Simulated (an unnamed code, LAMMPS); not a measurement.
# A ladder of settings on Li+ PF6- in gamma-butyrolactone and ethyl methyl carbonate and vinylene carbonate at 350 K (170 atoms)

Aim: see how far forces, energy, pressure and gap of Li+ PF6- in gamma-butyrolactone and ethyl methyl carbonate and vinylene carbonate at 350 K (170 atoms) move when the settings change, and what each change costs. A setting counts as converged where the r.m.s. difference of forces stays under 1 % of the r.m.s. force.

Method: Kohn-Sham DFT, PBE+D4, PAW (set soft_2), plane waves, in the unnamed code.

### Step 1. Starting point

The cell holds 170 atoms: 49 C, 35 O, 78 H, 1 P, 6 F and 1 Li. Cell: a = 12.523 Å, b = 12.523 Å, c = 12.523 Å, α = 90.0°, β = 90.0°, γ = 90.0°. 4 gamma-butyrolactone, 6 ethyl methyl carbonate, 3 vinylene carbonate, 1 Li+, 1 PF6- placed at random, at 1.17 g/cm³; overlaps pushed apart, then 10 ps at 550 K with stiff harmonic cages for PF6 and BF4 with UFF radii; Joung-Cheatham ions (J. Phys. Chem. B 112, 9020 (2008)); MMFF94 bonds, angles, torsions, charges and radii (Halgren, J. Comput. Chem. 17, 490 (1996)) in harmonic and 12-6 forms; charges of ions scaled by 0.8. Snapshot after 30 ps at 350 K and fixed volume.

Before any run, some limits are plain. The network of contacts between molecules at the start is that of the classical potential that made the cell, and needn't be the one that DFT or experiment would give. The density was typed from a rule of thumb and may lie off the real one at this temperature. Only the Γ point is sampled in the main run, in a cell whose shortest periodic width is 13 Å.

### Step 2. How the cell was made

A classical potential supplies the starting structure, since it reaches far longer times than DFT.

This step: classical MD, stiff harmonic cages for PF6 and BF4 with UFF radii; Joung-Cheatham ions (J. Phys. Chem. B 112, 9020 (2008)); MMFF94 bonds, angles, torsions, charges and radii (Halgren, J. Comput. Chem. 17, 490 (1996)) in harmonic and 12-6 forms; charges of ions scaled by 0.8 (LAMMPS 22 Jul 2025 - Update 4).

Input file in.lmp:

```
# Li+ PF6- in gamma-butyrolactone and ethyl methyl carbonate and vinylene carbonate
units real
atom_style full
boundary p p p
bond_style harmonic
angle_style harmonic
dihedral_style opls
improper_style harmonic
special_bonds lj 0 0 0.5 coul 0 0 0.75
read_data data.lmp
neigh_modify delay 0 every 1 check yes one 4000
comm_modify cutoff 12.0
timestep 0.5
thermo_style custom step time temp pe press density
thermo_modify norm yes
# push overlapping molecules apart
pair_style soft 2.6
pair_coeff * * 0.0
variable a equal ramp(1,60)
fix ad all adapt 1 pair soft a * * v_a
velocity all create 550 492190 mom yes dist gaussian
fix lim all nve/limit 0.03
fix lan all langevin 550 550 50 492191 zero yes
thermo 1000
run 3000 post no
unfix ad
pair_style lj/cut/coul/long 9.0
pair_modify mix arithmetic tail yes
pair_coeff 1 1 0.0678 3.3680   # C
pair_coeff 2 2 0.0763 3.0430   # O
pair_coeff 3 3 0.0678 3.4070   # C
pair_coeff 4 4 0.0763 2.9870   # O
pair_coeff 5 5 0.0216 2.5400   # H
pair_coeff 6 6 0.0678 3.5860   # C
# [... 21 lines left out ...]
compute msd all msd com yes
thermo 7500
fix md all nvt temp 350 350 100
run 30000 post no
print "== T350: mean square displacement over the hold $(c_msd[4]:%.2f) A^2"
unfix md
uncompute msd
write_dump all custom T350.dump id type xs ys zs modify sort id
```

Started as:

```sh
lmp -in in.lmp -log none -nocite
```

Numbers of over 12 decimals in the logs are rounded to 6 here.

The log of the run:

```text
LAMMPS (22 Jul 2025 - Update 4)
Reading data file ...
  orthogonal box = (0 0 0) to (12.523 12.523 12.523)
  170 atoms
  orthogonal box = (0 0 0) to (12.523 12.523 12.523)
  174 bonds
  259 angles
  262 dihedrals
  19 impropers
WARNING: Bond/angle/dihedral extent > half of periodic box length
   Step          Time           Temp          PotEng         Press         Density
         0   0              550            0.29275136     3481.8799      1.1659994
      1000   500            467.10883      1.671882       14924.211      1.1659994
      2000   1000           434.30466      1.7707782      9791.9887      1.1659994
      3000   1500           525.51512      1.5033837      4003.1713      1.1659994
WARNING: Bond/angle/dihedral extent > half of periodic box length
PPPM initialization ...
  G vector (1/distance) = 0.30301465
  grid = 8 8 8
  estimated relative force accuracy = 1.9071317e-05
WARNING: Bond/angle/dihedral extent > half of periodic box length
   Step          Time           Temp          PotEng         Press         Density
      3000   1500           525.51512     -0.56406182    -5530.2627      1.1659994
[... 17 lines left out ...]
WARNING: Bond/angle/dihedral extent > half of periodic box length
   Step          Time           Temp          PotEng         Press         Density
      2000   1000           562.34406     -1.3327405      8693.5158      1.1659994
[... 5 lines left out ...]
WARNING: Bond/angle/dihedral extent > half of periodic box length
WARNING: Bond/angle/dihedral extent > half of periodic box length
   Step          Time           Temp          PotEng         Press         Density
[... 4 lines left out ...]
WARNING: Bond/angle/dihedral extent > half of periodic box length
WARNING: Bond/angle/dihedral extent > half of periodic box length
   Step          Time           Temp          PotEng         Press         Density
[... 2 lines left out ...]
     30000   29000          351.50978     -1.9089367     -420.01685      1.1659994
     37500   36500          372.08591     -1.9076378      3033.3215      1.1659994
     45000   44000          360.45886     -1.8387479      3016.9174      1.1659994
     47000   46000          344.31263     -1.9746238      668.04017      1.1659994
WARNING: Bond/angle/dihedral extent > half of periodic box length
== T350: mean square displacement over the hold 15.91 A^2
```

The input also reads data.lmp (atoms, bonds and types; not printed here).

### Step 3. Plane-wave single point

This run is the reference for what follows, at a cutoff of 420 eV.

Input file input.yaml:

```yaml
crystal:
  lattice:
    - [12.523, 0.0, 0.0]
    - [0.0, 12.523, 0.0]
    - [0.0, 0.0, 12.523]
  atoms:
    - { symbol: C, position: [0.65012, 0.46756, 0.84413] }
    - { symbol: C, position: [0.63044, 0.5152, 0.94895] }
    - { symbol: O, position: [0.72452, 0.52713, 0.01695] }
    - { symbol: C, position: [0.69106, 0.54627, 0.11896] }
    - { symbol: O, position: [0.59778, 0.57343, 0.14361] }
    - { symbol: O, position: [0.77504, 0.54866, 0.18791] }
    - { symbol: C, position: [0.73892, 0.5783, 0.29283] }
    - { symbol: H, position: [0.72041, 0.50098, 0.81518] }
    - { symbol: H, position: [0.5799, 0.47907, 0.79187] }
    - { symbol: H, position: [0.66536, 0.38765, 0.86315] }
    - { symbol: H, position: [0.60211, 0.6033, 0.93805] }
    - { symbol: H, position: [0.56752, 0.4662, 0.97889] }
    - { symbol: H, position: [0.69582, 0.51606, 0.33557] }
    - { symbol: H, position: [0.81605, 0.60028, 0.33362] }
    - { symbol: H, position: [0.69671, 0.64807, 0.28916] }
    - { symbol: C, position: [0.19279, 0.80278, 0.47035] }
    - { symbol: C, position: [0.23847, 0.7779, 0.58024] }
    - { symbol: O, position: [0.31359, 0.6959, 0.57832] }
    - { symbol: C, position: [0.27744, 0.59551, 0.58333] }
    - { symbol: O, position: [0.18173, 0.56983, 0.5802] }
    - { symbol: O, position: [0.36239, 0.52618, 0.59029] }
    - { symbol: C, position: [0.32409, 0.41649, 0.59817] }
    - { symbol: H, position: [0.12094, 0.75644, 0.45371] }
    - { symbol: H, position: [0.2564, 0.77744, 0.41413] }
    - { symbol: H, position: [0.17437, 0.88206, 0.46509] }
    - { symbol: H, position: [0.28185, 0.85181, 0.60656] }
    - { symbol: H, position: [0.18393, 0.76121, 0.64189] }
    - { symbol: H, position: [0.38791, 0.36371, 0.59909] }
    - { symbol: H, position: [0.2825, 0.41421, 0.67178] }
    - { symbol: H, position: [0.28017, 0.39758, 0.5255] }
    - { symbol: C, position: [0.79512, 0.10639, 0.0114] }
    - { symbol: C, position: [0.8194, 0.07285, 0.89847] }
    [... 132 atom lines left out ...]
    - { symbol: F, position: [0.14247, 0.0986, 0.29131] }
    - { symbol: F, position: [0.11428, 0.00634, 0.13185] }
    - { symbol: F, position: [0.0477, 0.16976, 0.15351] }
    - { symbol: F, position: [0.18627, 0.15101, 0.04212] }
    - { symbol: F, position: [0.2168, 0.23204, 0.19609] }
    - { symbol: Li, position: [0.87434, 0.29842, 0.26991] }
kpoints:
  mp_grid: { grid: [1, 1, 1] }
hamiltonian:
  xc: pbe
  dispersion: d4
scf:
  occupations: { method: fixed }
output:
  forces: true
  stress: true
  populations: true
  dos:
    method: { smearing: { sigma: 0.15 } }
    de: 0.1
    projected: { site_lists: { C: [C], F: [F], H: [H], Li: [Li], O: [O] } }
  eigenvalues: true
  write_density: true
  write_potential: true
  volumetric_format: npy
  elf: true
```

Started as:

```sh
dft run input.yaml --threads 8 --pin off --max-ram 15872MiB --backend cpu --events-out ev --progress --plain --runs-dir out
```

The log of the run:

```text
Engine: dft, x86_64-unknown-linux-gnu
Pseudopotentials: kind: paw
Pseudopotential: C, paw, valence charge 4, recommended cutoff 420 eV (normal), C.paw
Pseudopotential: O, paw, valence charge 6, recommended cutoff 420 eV (normal), O.paw
Pseudopotential: H, paw, valence charge 1, recommended cutoff 420 eV (normal), H.paw
Pseudopotential: P, paw, valence charge 5, recommended cutoff 420 eV (normal), P.paw
Pseudopotential: F, paw, valence charge 7, recommended cutoff 420 eV (normal), F.paw
Pseudopotential: Li, paw, valence charge 3, recommended cutoff 420 eV (normal), Li.paw
[... 5 lines on functional and potentials left out ...]
Crystal: 170 atoms, lattice volume = 1963.926 Å³
Basis set: ecut = 420 eV, 38401 PW (Γ), exchange–correlation on 180×180×180 points (8 copies of the dense FFT grid, shifted against one another)
Bands: 437, of which v1, the nominal top of the filled ones, is band 267 counted from 1 (266 counted from 0)
Symmetry: 1 space group operations
Space group: P1 (ITA 1), of the structure as read, at distance tolerance 1.3e-4 Å
k-points: 1
[... 13 lines on functional and potentials left out ...]
Initial density: superposition of atomic densities (neutral atoms: chi_scale 0, normalization atom), corrected by the library's trained network
Initial wavefunctions: pseudopotential atomic-orbital guess
Functional: x = pbe(κ = 0.804, μ = 0.219515), c = pbe(β = 0.066725)
SCF iter   1: F=—  HF=-39199.970203 eV  |F-HF|=—  |Δ(HF+E_count)|=         —  Δρ=5.77e-3  dr2=9.21e-1  ethr=1.77e-3  ⟨swp⟩=5.0  Hψ=1542  notcnv=0  defer=167
preconditioner: auto → Resta (q_TF=auto, 2.196 Å⁻¹)  ε∞=2.4  [insulator: Δε(μ)=4.038 eV  Ē_g=15.916 eV  n_scr=364 (ndim 8)  ℏωp=18.8 eV  f_vac=0.292  ε∞_Penn≈2.4]
SCF iter   2: F=—  HF=-39199.773411 eV  |F-HF|=—  |Δ(HF+E_count)|=   1.97e-1  Δρ=3.34e-3  dr2=2.36e-1  ethr=1.73e-4  ⟨swp⟩=2.0  Hψ=744  notcnv=0  defer=166
SCF iter   3: F=—  HF=-39199.739347 eV  |F-HF|=—  |Δ(HF+E_count)|=   3.41e-2  Δρ=1.67e-3  dr2=8.86e-2  ethr=4.43e-5  ⟨swp⟩=3.0  Hψ=519  notcnv=0  defer=167
SCF iter   4: F=—  HF=-39199.721692 eV  |F-HF|=—  |Δ(HF+E_count)|=   1.77e-2  Δρ=7.14e-4  dr2=1.30e-2  ethr=1.66e-5  ⟨swp⟩=3.0  Hψ=515  notcnv=0  defer=168
SCF iter   5: F=—  HF=-39199.719116 eV  |F-HF|=—  |Δ(HF+E_count)|=   2.58e-3  Δρ=3.79e-4  dr2=2.88e-3  ethr=2.44e-6  ⟨swp⟩=3.0  Hψ=785  notcnv=0  defer=168
SCF iter   6: F=—  HF=-39199.718556 eV  |F-HF|=—  |Δ(HF+E_count)|=   5.61e-4  Δρ=1.26e-4  dr2=3.19e-4  ethr=5.40e-7  ⟨swp⟩=2.0  Hψ=544  notcnv=0  defer=166
SCF iter   7: F=—  HF=-39199.718542 eV  |F-HF|=—  |Δ(HF+E_count)|=   1.40e-5  Δρ=6.04e-5  dr2=6.49e-5  ethr=5.97e-8  ⟨swp⟩=3.0  Hψ=530  notcnv=0  defer=165
SCF iter   8: F=—  HF=-39199.721967 eV  |F-HF|=—  |Δ(HF+E_count)|=   3.43e-3  Δρ=2.38e-5  dr2=1.00e-5  ethr=1.22e-8  ⟨swp⟩=2.0  Hψ=704  notcnv=0  defer=166
SCF iter   9: F=—  HF=-39199.721967 eV  |F-HF|=—  |Δ(HF+E_count)|=   6.00e-7  Δρ=8.21e-6  dr2=1.27e-6  ethr=1.88e-9  ⟨swp⟩=3.0  Hψ=539  notcnv=0  defer=166
SCF iter  10: F=—  HF=-39199.721968 eV  |F-HF|=—  |Δ(HF+E_count)|=   1.19e-7  Δρ=3.65e-6  dr2=2.46e-7  ethr=2.37e-10  ⟨swp⟩=3.0  Hψ=548  notcnv=0  defer=166
SCF iter  11: F=-39199.721968 eV  HF=-39199.721968 eV  |F-HF|=5.47e-9  |Δ(HF+E_count)|=   5.88e-9  Δρ=1.36e-6  dr2=3.65e-8  ethr=1.87e-11  ⟨swp⟩=29.0  Hψ=4928  notcnv=0
SCF 1 converged in 11 iterations: F = -39199.721968 eV  dr2 = 3.65e-8
  greatest PAW one-centre occupation: 1.000 electrons in one spin orbital (limit 2), on the Li atom at site 169 (counted from 0), in its partial waves of l = 0
WARN: The input density's exchange-correlation potential varies sharply where the density is thin. Do not read a vacuum level from v_tot or v_xc, or from such a field of the output density. On a cell that repeats whose density bears no net charge and no dipole along the vacuum's axis use v_es (v_loc + v_h of the components); [...]
SCF converged after 11 iterations
Free energy (F): -39199.721968 eV
Harris-Foulkes:  -39199.721968 eV  (|F-HF|=5.47e-9)
Internal energy: -39199.721968 eV  (E = F + TS)
E sigma→0 (E₀):  -39199.721968 eV
Fermi energy:    -0.954975 eV
--- Per-component energies (eV) ---
  E_band       = -4805.569799
  E_kinetic    = 13033.178974
  E_local      = -50859.248693  (includes V_loc(G=0)·N_el)
  E_nonlocal   = 3589.318398
  E_hartree    = 19632.647548
  E_xc         = -6165.409999
  E_vxc        = -7768.870204  (∫ρ·V_xc dr)
  E_paw        = -12245.844521  (= ΣΔE_a)
  E_vpaw       = -2065.234841  (= ΣTr[D̂ρ^β])
  E_aug_tail   = -0.009540  (compensation charges beyond the density's cutoff)
  E_ewald      = -6176.350515
  E_disp       = -8.003619  (pairwise vdW)
  E_smearing   = -0.000000  (= −TS)
  E_closure    = 0.000000  (closes the sum)
  Σ components = -39199.721968   (vs F -39199.721968, Δ=0.00e0)
--- Forces (eV/Å), atoms counted from 1 ---
  atom   1  C     -0.26258728     0.30199261     0.07177154
  atom   2  C     -1.15153409     3.83798912    -0.55085996
  atom   3  O     -0.51759756    -1.15841254     1.12392564
  atom   4  C     -1.35504625     1.52073333     0.17882914
  atom   5  O      2.17139099    -1.18744051    -0.44069240
  atom   6  O     -1.18666991    -0.59738278    -0.88381966
  atom   7  C      3.32938127    -1.02195481     0.93933078
  atom   8  H      1.57243241     0.81743408    -1.55505207
  atom   9  H      0.42220633    -0.07372957     0.18391887
  atom  10  H      0.24894448    -2.19408575    -0.39939171
  atom  11  H      0.07360015    -1.84374395     0.32878479
  atom  12  H     -0.59861406    -0.00137918     1.55875384
  atom  13  H     -0.01329583    -0.25900525    -0.13079980
  atom  14  H     -0.78497269    -0.58973221    -0.15793260
[...]
atom 169  F      0.25101421     1.37553497     0.58234366
  atom 170  Li    -0.09957228    -0.29084722    -0.15260495
  max |Σ_I F_I| component: 6.14e-5 eV/Å
--- Stress (GPa, compression-positive) ---
        1.632059      -0.429010      -0.987770
       -0.429011       1.996792      -0.478770
       -0.987769      -0.478771       1.658289
  P = ⅓ Tr σ = 1.7624 GPa (17.624 kbar)
--- Band table (eV) ---
  k-point 0: bands = ["-43.7128", "-25.9577", "-25.5011", "-25.1367", [... 421 levels ...], "10.7506", "10.7830", "10.8108", "10.8768", "10.9139", "10.9300", "10.9853", "10.9922", "11.0123", "11.0647", "11.0807", "11.0862"]
--- Löwdin populations: 170 sites ---
  site symbol       q [e]
     0      C      4.4780
     1      C      4.0236
     2      O      6.2843
[...]
169     Li      2.2428
  spilling = 0.013196 (of n_electrons = 534.000000)
```

Wall time 9.2 s (8 threads of AMD EPYC 9R45, shared host); peak memory 2.9 GiB.

The program notes that the exchange-correlation potential is rough where the density is thin.

Read from the output:

| Item | Value |
| --- | --- |
| free energy | -39199.7220 eV |
| free energy per atom | -230.5866 eV/atom |
| SCF cycles | 11 |
| pressure | 1.762 GPa |
| r.m.s. force component | 1.137 eV/Å |
| longest force | 6.501 eV/Å |
| Fermi energy | -0.955 eV |
| gap (highest filled to lowest empty level) | 4.057 eV |
| spilling of the projection | 0.0132 |

The r.m.s. force component of 1.1 eV/Å and the pressure of 1.8 GPa set the scale for the differences below.

### Step 4. K-mesh 2×2×2

Large cells are often run on few k-points; this run checks whether the reference had enough.

input.yaml, the sections that differ from step 3:

```yaml
kpoints:
  mp_grid: { grid: [2, 2, 2] }
output:
  forces: true
  stress: true
  populations: true
  dos:
    method: { smearing: { sigma: 0.1 } }
    de: 0.1
    projected: { site_lists: { C: [C], F: [F], H: [H], Li: [Li], O: [O] } }
  eigenvalues: true
# crystal, hamiltonian, scf: as in step 3
```

The log of the run:

```text
[...]
Crystal: 170 atoms, lattice volume = 1963.926 Å³
Basis set: ecut = 420 eV, 38401 PW (Γ), exchange–correlation on 180×180×180 points (8 copies of the dense FFT grid, shifted against one another)
Bands: 437, of which v1, the nominal top of the filled ones, is band 267 counted from 1 (266 counted from 0)
Symmetry: 1 space group operations
[...]
k-points: 8
[...]
SCF iter   1: F=—  HF=-39199.973690 eV  |F-HF|=—  |Δ(HF+E_count)|=         —  Δρ=5.78e-3  dr2=9.23e-1  ethr=1.77e-3  ⟨swp⟩=5.1  Hψ=12238  notcnv=0  defer=1336
[...]
SCF iter  10: F=—  HF=-39199.721002 eV  |F-HF|=—  |Δ(HF+E_count)|=   1.15e-7  Δρ=3.54e-6  dr2=2.34e-7  ethr=2.39e-10  ⟨swp⟩=2.8  Hψ=4371  notcnv=0  defer=1331
SCF iter  11: F=-39199.721002 eV  HF=-39199.721002 eV  |F-HF|=5.43e-9  |Δ(HF+E_count)|=   8.77e-9  Δρ=1.34e-6  dr2=3.57e-8  ethr=1.87e-11  ⟨swp⟩=22.0  Hψ=30286  notcnv=0
SCF 1 converged in 11 iterations: F = -39199.721002 eV  dr2 = 3.57e-8
[...]
SCF converged after 11 iterations
Free energy (F): -39199.721002 eV
[...]
Internal energy: -39199.721002 eV  (E = F + TS)
E sigma→0 (E₀):  -39199.721002 eV
Fermi energy:    -0.954203 eV
[...]
Σ components = -39199.721002   (vs F -39199.721002, Δ=0.00e0)
--- Forces (eV/Å), atoms counted from 1 ---
  atom   1  C     -0.26309400     0.30203752     0.07190400
  atom   2  C     -1.15119847     3.83766162    -0.55077733
  atom   3  O     -0.51803060    -1.15809810     1.12451278
  atom   4  C     -1.35442324     1.52031308     0.17865815
[...]
atom 170  Li    -0.09988240    -0.29010702    -0.15212917
  max |Σ_I F_I| component: 4.59e-5 eV/Å
--- Stress (GPa, compression-positive) ---
        1.631448      -0.429377      -0.987948
       -0.429378       1.995453      -0.478893
       -0.987948      -0.478894       1.658567
  P = ⅓ Tr σ = 1.7618 GPa (17.618 kbar)
--- Band table (eV; the first three rows and the last of 8) ---
[...]
--- Löwdin populations: 170 sites ---
  site symbol       q [e]
     0      C      4.4780
     1      C      4.0236
     2      O      6.2844
[...]
169     Li      2.2428
  spilling = 0.013196 (of n_electrons = 534.000000)
```

Elapsed: 71 s, on 8 threads; peak memory 12 GiB.

The program notes that it cut back its work space to fit the memory limit.

Forces differ from the reference by 0.43 meV/Å r.m.s., 0.038 % of their size, well within a tolerance of 1 %. It took 71 s and 11 cycles; the reference's time can't be set against it, since the two runs asked for unlike analyses.

(Part 1 of 3 ends here.)

[Logs are printed without paths, hosts, clocks, repeated set-up lines and the standing remarks that a program may print on its own settings, such as how far it seeks lower states.]

[Hosts, paths, dates, database ids (printed as entryN), source tags and the programs' standing remarks are cut or masked in the printed files.]

[The MMFF94 radii named for the starting cell were scaled by 0.96; in molecules described by MMFF94, hydrogen bound to N, O or S took a small fixed 12-6 site in their place.]
